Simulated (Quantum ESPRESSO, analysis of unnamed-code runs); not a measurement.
# Migration in Li2O (Fm-3m): V_Li hop (2.3 Å), charge −1 (Quantum ESPRESSO)

Aim: the barrier of one jump in Li2O (Fm-3m) at charge −1: V_Li hop (2.3 Å). The model is a cell of 81 host atoms with 1 Li taken out; Li is the atom that moves.

Main program and level: Quantum ESPRESSO 7.5; Quantum ESPRESSO plane-wave DFT, PBEsol, GBRV 1.5 PBEsol potentials; nudged elastic band between two relaxed defect structures at fixed charge in a uniform background.

Most raw output is cut from this account.

**1. Set-up**

The cell holds 80 atoms: 53 Li and 27 O. Its edges and angles: a = 9.719 Å, b = 9.719 Å, c = 9.719 Å, α = 60.0°, β = 60.0°, γ = 60.0°. It derives from Li2O (space group Fm-3m). Nearest the centre at fractional (0.167, 0.667, 0.667): Li25 at 1.14 Å, O53 at 1.63 Å, O26 at 1.64 Å, Li75 at 2.54 Å, Li15 at 2.55 Å, Li16 at 2.57 Å, Li21 at 2.57 Å, Li43 at 2.58 Å. The cell carries charge −1.

The cell's shortest repeat is 9.7 Å.

**2. Relaxation of the start point, charge −1**

The ends come first: from an unrelaxed start the top is counted from too high an energy, and the barrier comes out too low. Small random displacements break the symmetry of the ideal sites, so that the defect can distort if it gains by it. The charge of −1 is set by the electron count, and a uniform background keeps the cell neutral.

Contents of pw.in:

```
&CONTROL
  calculation = 'relax'
  prefix = 'pwscf'
  outdir = './tmp'
  pseudo_dir = './pseudo'
  tprnfor = .true.
  disk_io = 'low'
  nstep = 70
  forc_conv_thr = 0.00078
  etot_conv_thr = 0.0001
/
&SYSTEM
  ibrav = 0
  nat = 80
  ntyp = 2
  ecutwfc = 40
  ecutrho = 324
  nbnd = 165
  occupations = 'fixed'
  tot_charge = -1
  nosym = .true.
/
&ELECTRONS
  conv_thr = 8d-08
  electron_maxstep = 100
  mixing_beta = 0.5
/
&IONS
  ion_dynamics = 'bfgs'
/
ATOMIC_SPECIES
Li     6.9400 li_pbesol_v1.4.uspp.F.UPF
O     15.9990 o_pbesol_v1.2.uspp.F.UPF
CELL_PARAMETERS angstrom
   0.0000000000    6.8726061839    6.8726061839
   6.8726061839    0.0000000000    6.8726061839
   6.8726061839    6.8726061839    0.0000000000
ATOMIC_POSITIONS crystal
Li     0.2501258389    0.2469228479    0.2530903956
Li     0.0824720575    0.0811208571    0.0827852912
O      0.0012033370   -0.0027068693    0.0028905886
Li     0.2536920195    0.2481040959    0.5821065558
Li     0.0808519635    0.0856784112    0.4148127415
O     -0.0034471597    0.0021837314    0.3330692600
Li     0.2490882108    0.2481813732    0.9156666855
Li     0.0820723118    0.0854932492    0.7470610577
[... 68 atom lines left out ...]
O      0.6671643221    0.6668008692    0.3299686918
Li     0.9201566839    0.9147803235    0.9148573096
Li     0.7478869793    0.7535961202    0.7497865886
O      0.6646017070    0.6643749643    0.6686894688
K_POINTS gamma
```

Started as:

```sh
OMP_NUM_THREADS=1 mpirun -n 8 pw.x -in pw.in > pw.out
```

It took 2.2 min on 8 MPI ranks of Intel Xeon 6975P-C (Granite Rapids), shared host; peak memory 1.4 GiB; 18 min of CPU time.

Step by step:

```csv
step,energy less that of the first step (eV)
0,0.0000
1,-0.4965
2,-0.8935
3,-1.2357
4,-1.3324
5,-1.3997
6,-1.4702
7,-1.5102
8,-1.5235
9,-1.5364
10,-1.5429
11,-1.5464
12,-1.5479
13,-1.5490
14,-1.5497
```

The atoms that moved most (Å):

```csv
atom,dx,dy,dz,length
Li40,0.253,-0.019,-0.003,0.254
Li49,0.004,0.019,-0.253,0.254
Li22,0.019,0.249,0.001,0.250
Li43,0.016,-0.248,0.016,0.249
Li16,0.021,-0.015,0.233,0.234
Li25,-0.233,-0.001,-0.028,0.234
O44,-0.093,0.089,-0.090,0.157
O50,-0.071,-0.101,0.069,0.142
```

Neighbours of Li25 at the end:

```csv
atom,distance (Å)
O26,1.912
O53,1.912
O9,2.129
O20,2.135
Li21,2.307
Li75,2.307
Li69,2.308
Li15,2.309
```

This step gave:

```yaml
highest_filled_level: 2.796 eV
lowest_empty_level: 8.053 eV
r_m_s_move_of_the_farther_half_of_the_atoms: 0.03105 Å
largest_move_from_the_ideal_geometry_of_this_structure_a_common_shift_of_the_far_atoms_taken_out: 0.2447 Å
```

The relaxation gained 1.550 eV and ended with a largest force component of 0.019 eV/Å.

**3. Relaxation of the end point, charge −1**

The end point is relaxed in the same cell and settings, so that the two energies compare. Atoms more than 3.2 Å from the middle of the hop start where the first relaxation left them, the nearer ones on or close to their ideal places, with small random displacements.

Contents of pw.in:

```
&CONTROL
  calculation = 'relax'
  prefix = 'pwscf'
  outdir = './tmp'
  pseudo_dir = './pseudo'
  tprnfor = .true.
  disk_io = 'low'
  nstep = 70
  forc_conv_thr = 0.00078
  etot_conv_thr = 0.0001
/
&SYSTEM
  ibrav = 0
  nat = 80
  ntyp = 2
  ecutwfc = 40
  ecutrho = 324
  nbnd = 165
  occupations = 'fixed'
  tot_charge = -1
  nosym = .true.
/
&ELECTRONS
  conv_thr = 8d-08
  electron_maxstep = 100
  mixing_beta = 0.5
/
&IONS
  ion_dynamics = 'bfgs'
/
ATOMIC_SPECIES
Li     6.9400 li_pbesol_v1.4.uspp.F.UPF
O     15.9990 o_pbesol_v1.2.uspp.F.UPF
CELL_PARAMETERS angstrom
   0.0000000000    6.8726061839    6.8726061839
   6.8726061839    0.0000000000    6.8726061839
   6.8726061839    6.8726061839    0.0000000000
ATOMIC_POSITIONS crystal
Li     0.2491832854    0.2495755561    0.2509091123
Li     0.0832593231    0.0844599943    0.0829650433
[... 6 atom lines left out ...]
O      0.0004694134   -0.0012080213    0.6667489677
[... 5 atom lines left out ...]
Li     0.2507558697    0.5839815548    0.9157001305
Li     0.0838860168    0.4175354215    0.7494421522
[... 4 atom lines left out ...]
Li     0.2495420286    0.9170718625    0.5842929581
Li     0.0839522202    0.7506633754    0.4155397421
[... 2 atom lines left out ...]
Li     0.2499196288    0.5827759515    0.5827580482
O     -0.0008735552    0.6673280102    0.6661041224
[... 16 atom lines left out ...]
Li     0.4170638044    0.4167570869    0.7487990308
[... 5 atom lines left out ...]
Li     0.4170668377    0.7504384039    0.4170879855
[... 3 atom lines left out ...]
O      0.3329908462    0.6657566824    0.6677330532
[... 15 atom lines left out ...]
Li     0.9158724307    0.5844521279    0.9168060457
[... 5 atom lines left out ...]
Li     0.9176462699    0.9164464031    0.5823130624
[... 4 atom lines left out ...]
O      0.6673373326    0.6656988679    0.6669205865
K_POINTS gamma
```

Elapsed: 2.8 min, on 8 MPI ranks; peak memory 1.4 GiB; 23 min of CPU time.

Relaxation path:

```csv
step,energy less that of the first step (eV)
0,0.0000
1,-0.4865
2,-0.8515
3,-1.1529
4,-1.2654
5,-1.3154
6,-1.3725
7,-1.4102
8,-1.4192
9,-1.4279
10,-1.4360
11,-1.4393
12,-1.4413
13,-1.4426
14,-1.4435
15,-1.4440
16,-1.4443
17,-1.4446
18,-1.4449
19,-1.4451
```

The atoms that moved most (Å):

```csv
atom,dx,dy,dz,length
Li25,0.252,0.004,0.004,0.252
Li75,0.010,0.231,-0.007,0.232
Li21,-0.009,-0.003,-0.231,0.232
Li15,0.003,-0.230,-0.009,0.230
Li69,-0.008,0.003,0.228,0.229
Li40,-0.150,-0.013,0.001,0.150
Li78,-0.150,-0.008,0.006,0.150
O9,0.077,-0.074,0.075,0.131
```

Neighbours of Li25 at the end:

```csv
atom,distance (Å)
O53,1.911
O26,1.911
O50,2.134
O44,2.135
Li43,2.310
Li49,2.310
Li22,2.310
Li16,2.310
```

Read from the output:

| Property | Result |
| --- | --- |
| highest filled level | 2.800 eV |
| lowest empty level | 8.053 eV |
| r.m.s. move of the farther half of the atoms | 0.03143 Å |
| largest move from the ideal geometry of this structure, a common shift of the far atoms taken out | 0.2527 Å |

The relaxation gained 1.445 eV and ended with a largest force component of 0.015 eV/Å. The end lies within 1 meV of the start.

**4. Nudged elastic band, charge −1**

3 movable images are laid between the ends by interpolation. Each image feels the true force across the path and a spring force along it. The highest image is set to climb to the top of the path.

This step: Quantum ESPRESSO plane-wave DFT, PBEsol, GBRV 1.5 PBEsol potentials; nudged elastic band between two relaxed defect structures at fixed charge in a uniform background.

Contents of neb.in:

```
BEGIN
BEGIN_PATH_INPUT
&PATH
  restart_mode = 'from_scratch'
  string_method = 'neb'
  nstep_path = 45
  ds = 1.5
  opt_scheme = 'broyden'
  num_of_images = 5
  k_max = 0.3
  k_min = 0.2
  CI_scheme = 'auto'
  path_thr = 0.05
/
END_PATH_INPUT
BEGIN_ENGINE_INPUT
&CONTROL
  prefix = 'pwscf'
  outdir = './tmp'
  pseudo_dir = './pseudo'
  disk_io = 'low'
/
&SYSTEM
  ibrav = 0
  nat = 80
  ntyp = 2
  ecutwfc = 40
  ecutrho = 324
  nbnd = 165
  occupations = 'fixed'
  tot_charge = -1
  nosym = .true.
/
&ELECTRONS
  conv_thr = 8d-08
  electron_maxstep = 100
  mixing_beta = 0.5
/
ATOMIC_SPECIES
Li     6.9400 li_pbesol_v1.4.uspp.F.UPF
O     15.9990 o_pbesol_v1.2.uspp.F.UPF
CELL_PARAMETERS angstrom
   0.0000000000    6.8726061839    6.8726061839
   6.8726061839    0.0000000000    6.8726061839
   6.8726061839    6.8726061839    0.0000000000
BEGIN_POSITIONS
FIRST_IMAGE
ATOMIC_POSITIONS crystal
Li     0.2483200453    0.2503270951    0.2503977052
Li     0.0828476393    0.0832155435    0.0835881677
O      0.0016315622   -0.0011027120   -0.0007537014
Li     0.2522414635    0.2469394092    0.5849575170
Li     0.0841166633    0.0810680278    0.4166360782
O      0.0008422155    0.0000278429    0.3336599666
Li     0.2520185134    0.2469262956    0.9150293017
Li     0.0832155916    0.0831659367    0.7491819954
O      0.0010658090   -0.0001847117    0.6643543362
Li     0.2525499207    0.5843513533    0.2471959119
Li     0.0843943676    0.4166775822    0.0809751604
O      0.0009574236    0.3336419349    0.0000372692
Li     0.0843013169    0.4168517812    0.4172485842
O      0.0001899837    0.3327991398    0.3331123961
Li     0.2520499170    0.5847866950    0.9149663131
Li     0.1007817219    0.4333999968    0.7324864239
O      0.0009917065    0.3334685446    0.6645175496
Li     0.2520659882    0.9147723383    0.2470644205
Li     0.0831970950    0.7487351696    0.0838041960
O      0.0010350130    0.6641353198    0.0002193193
Li     0.2520020896    0.9151103758    0.5845290264
Li     0.1008320073    0.7320489189    0.4334922956
O      0.0010077253    0.6641150994    0.3339363554
Li     0.2489762640    0.9163760989    0.9168148220
Li     0.1007678833    0.7325349147    0.7321168571
O     -0.0150709935    0.6712024009    0.6714776342
Li     0.5778665854    0.2554616216    0.2552559799
Li     0.4161883364    0.0835166588    0.0835088130
O      0.3338498421   -0.0009654775   -0.0006229912
Li     0.5825122269    0.2466951819    0.5850779233
Li     0.4165014875    0.0833927958    0.4157684417
O      0.3316501323    0.0000438974    0.3336074954
Li     0.5778850969    0.2550917360    0.9103995857
Li     0.4180710170    0.0792373860    0.7508712837
O      0.3339187372   -0.0008308444    0.6665224199
Li     0.5824734435    0.5848569885    0.2469440612
Li     0.4165784196    0.4156111653    0.0832029700
O      0.3316372151    0.3336400385   -0.0000175350
Li     0.5821689161    0.5846854404    0.5849798696
Li     0.3999777254    0.4335030227    0.4337932924
O      0.3317272811    0.3335932926    0.3337399512
Li     0.5838081046    0.5818314232    0.9164067621
Li     0.3995503539    0.4334304914    0.7323861614
O      0.3387829490    0.3173281712    0.6715234009
Li     0.5780005909    0.9107067764    0.2551015304
Li     0.4180611572    0.7505134804    0.0795663859
O      0.3338627029    0.6664836327   -0.0006861589
Li     0.5840791516    0.9164483196    0.5817811738
Li     0.4001021568    0.7326629919    0.4331008787
O      0.3387633841    0.6713747058    0.3175615962
Li     0.5839132551    0.9164841695    0.9169542671
Li     0.4178088843    0.7508619230    0.7505153650
O      0.3386067563    0.6714003268    0.6712063594
Li     0.9172962840    0.2503891385    0.2500813944
Li     0.7503341353    0.0829782480    0.0827653057
O      0.6664396076   -0.0009037325   -0.0008098042
Li     0.9175393319    0.2500214232    0.5812100738
Li     0.7506997771    0.0834162891    0.4156619637
O      0.6664558418   -0.0008701274    0.3342081801
Li     0.9227724577    0.2553010091    0.9104344900
Li     0.7509641345    0.0829270839    0.7492637145
O      0.6665705619   -0.0008653387    0.6666441696
Li     0.9176461863    0.5807761469    0.2503919308
Li     0.7506227818    0.4160099025    0.0830763875
O      0.6664830987    0.3342901921   -0.0009712240
Li     0.9142664883    0.5847276852    0.5850769185
Li     0.7480559810    0.4168593567    0.4171098633
O      0.6673139633    0.3337070746    0.3337264251
Li     0.9145481751    0.5847327462    0.9151187854
Li     0.7506632069    0.4156745748    0.7492066569
O      0.6674493888    0.3334538151    0.6643717637
Li     0.9224583687    0.9103254726    0.2554683994
Li     0.7509048320    0.7490294779    0.0834946801
O      0.6666247008    0.6665285195   -0.0007082616
Li     0.9144462649    0.9148901679    0.5845874834
Li     0.7505953950    0.7488719959    0.4159280418
O      0.6673559079    0.6643206633    0.3337038989
Li     0.9229578345    0.9102016191    0.9107004392
Li     0.7468534062    0.7506548635    0.7509210896
O      0.6664701333    0.6664946295    0.6666164288
INTERMEDIATE_IMAGE
ATOMIC_POSITIONS crystal
Li     0.2489452840    0.2500082847    0.2501047744
Li     0.0836174258    0.0829492726    0.0832767262
[... 78 atom lines left out ...]
INTERMEDIATE_IMAGE
ATOMIC_POSITIONS crystal
Li     0.2495705228    0.2496894744    0.2498118435
Li     0.0843872124    0.0826830016    0.0829652846
[... 78 atom lines left out ...]
INTERMEDIATE_IMAGE
ATOMIC_POSITIONS crystal
Li     0.2501957615    0.2493706640    0.2495189127
Li     0.0851569990    0.0824167306    0.0826538431
[... 78 atom lines left out ...]
LAST_IMAGE
ATOMIC_POSITIONS crystal
Li     0.2508210003    0.2490518537    0.2492259819
Li     0.0859267856    0.0821504597    0.0823424015
[... 6 atom lines left out ...]
O     -0.0051143768    0.0150628347    0.6613983414
[... 5 atom lines left out ...]
Li     0.2331638497    0.5999948595    0.8997712411
Li     0.0813398032    0.4175670354    0.7479270022
[... 4 atom lines left out ...]
Li     0.2331324885    0.8995713372    0.6002110062
Li     0.0813192013    0.7477866672    0.4177180654
[... 2 atom lines left out ...]
Li     0.2321883338    0.6008822548    0.6009857279
O     -0.0054111404    0.6614483783    0.6616019996
[... 16 atom lines left out ...]
Li     0.4193888761    0.4175630874    0.7479015292
[... 5 atom lines left out ...]
Li     0.4194283399    0.7477654511    0.4177347357
[... 3 atom lines left out ...]
O      0.3486092648    0.6614281446    0.6616094350
[... 15 atom lines left out ...]
Li     0.9333004662    0.6000228972    0.8997829625
[... 5 atom lines left out ...]
Li     0.9332626374    0.8995871845    0.6002474764
[... 4 atom lines left out ...]
O      0.6670481080    0.6659898978    0.6661784540
END_POSITIONS
K_POINTS gamma
END_ENGINE_INPUT
END
```

Started as:

```sh
OMP_NUM_THREADS=1 mpirun -n 8 neb.x -ni 2 -inp neb.in > neb.out
```

The job ended after 6 min (8 MPI ranks; peak memory 2.2 GiB).

The path, image by image:

```csv
image,path (Å),energy (eV),"Li25: x, y, z (Å)"
0,0.000,0.0000,"10.066, 5.724, 5.727"
1,0.567,0.1472,"9.586, 5.725, 5.727"
2,1.029,0.2469,"9.163, 5.725, 5.726"
3,1.489,0.1505,"8.741, 5.725, 5.726"
4,2.052,-0.0007,"8.260, 5.726, 5.725"
```

Numbers from this step:

```yaml
barrier_forward: 0.2469 eV
barrier_backward: 0.2476 eV
end_less_start: -6.82e-4 eV
hop_length: 1.806 Å
```

The band met its tolerance of 0.05 eV/Å after 8 iterations, with image 2 on top (the start counts as 0). Li25, which moves farthest between the ends, has 4 O at 1.91 to 2.13 Å nearest at the start and 2 O at 1.77 Å at the top.

**5. Outcome**

```yaml
barrier_forward: 0.25 eV
barrier_backward: 0.25 eV
end_less_start: 0.00 eV
hop_length: 1.81 Å
band_iterations_as_the_log_counts_them: 8
```

In words: The top of the band lies 0.25 eV above the start and 0.25 eV above the end, which are alike in energy and neighbours. With an assumed prefactor of 1e13 per second it gives one hop a second along this one path at about 100 K; whether such hops link up through the crystal wasn't checked. At the top Li25 stands 1.77 Å from its nearest O, 0.14 Å closer than at the start. The order of the top as a saddle was not checked for all atoms, so a bent path could be lower. No image-charge correction is applied; it largely cancels along a path if the charge stays localised alike. What this leaves open: sampling at the zone centre alone can move energies of charged and open-shell states by tenths of an eV or more in cells of this size.

[Logs are printed without paths, hosts, clocks, repeated set-up lines and the standing remarks that a program may print on its own settings, such as how far it seeks lower states.]

[Hosts, paths, dates, database ids (printed as entryN), source tags and the programs' standing remarks are cut or masked in the printed files.]
